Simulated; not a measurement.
Entries from a set of simulations; values are calculated unless marked as measured.

```
YbSb (Fm-3m): phonons and vibrational spectra
1.0
     0.00000    3.05230    3.05230
     3.05230    0.00000    3.05230
     3.05230    3.05230    0.00000
Yb Sb
1 1
Direct
  0.00000 0.00000 0.00000
  0.50000 0.50000 0.50000
# method: DFT PBEsol, scalar-relativistic, plane waves, PAW
# program: unnamed code
# settings of one run: cutoff 420 eV, 12×12×12 k-mesh, 4×4×4 q-mesh, Methfessel-Paxton occupations, smearing width 0.2 eV
# cost: 5 runs, 7.4 min in all on 4 threads of Intel Xeon Platinum 8488C (Sapphire Rapids), shared host (the runs of this entry)
# notes: The program’s warnings: eigensolver not converged. With no gap, or one that is small against the smearing, the frequencies hang on the k mesh and the smearing, most of all near Kohn anomalies. The phonon runs are without spin polarisation, although the cell has an odd electron count. The 4f shell is treated without a U, so valence and screening may be off. Spin-orbit coupling is left out, which can matter for the heavy elements here. A phonon run warned that its eigensolver left some bands unconverged in a pass. These are harmonic frequencies at zero temperature: anharmonic shifts, linewidths and thermal expansion are left out.
# space group after relaxation (within 0.01 Å): Fm-3m
# volume per atom: 28.4 Å³
# electronic character: no gap on this mesh
# highest optical mode at the zone centre (no LO-TO term): 140 cm⁻¹
# lowest optical zone-centre mode: 140 cm⁻¹
# lowest mode on the q mesh (acoustic modes at Γ apart): 23.9 cm⁻¹
# highest frequency on the path or at a solved wavevector: 142 cm⁻¹
# zero-point energy per atom: 17.3 meV
# heat capacity at 300 K: 24.5 J/(mol atoms K)
# vibrational entropy at 300 K: 47.9 J/(mol atoms K)
# Debye temperature (second moment): 186 K
# imaginary modes on the 4×4×4 q mesh: none
```

[Logs are printed without paths, hosts, clocks, repeated set-up lines and the standing remarks that a program may print on its own settings, such as how far it seeks lower states.]

[Hosts, paths, dates, database ids (printed as entryN), source tags and the programs' standing remarks are cut or masked in the printed files.]
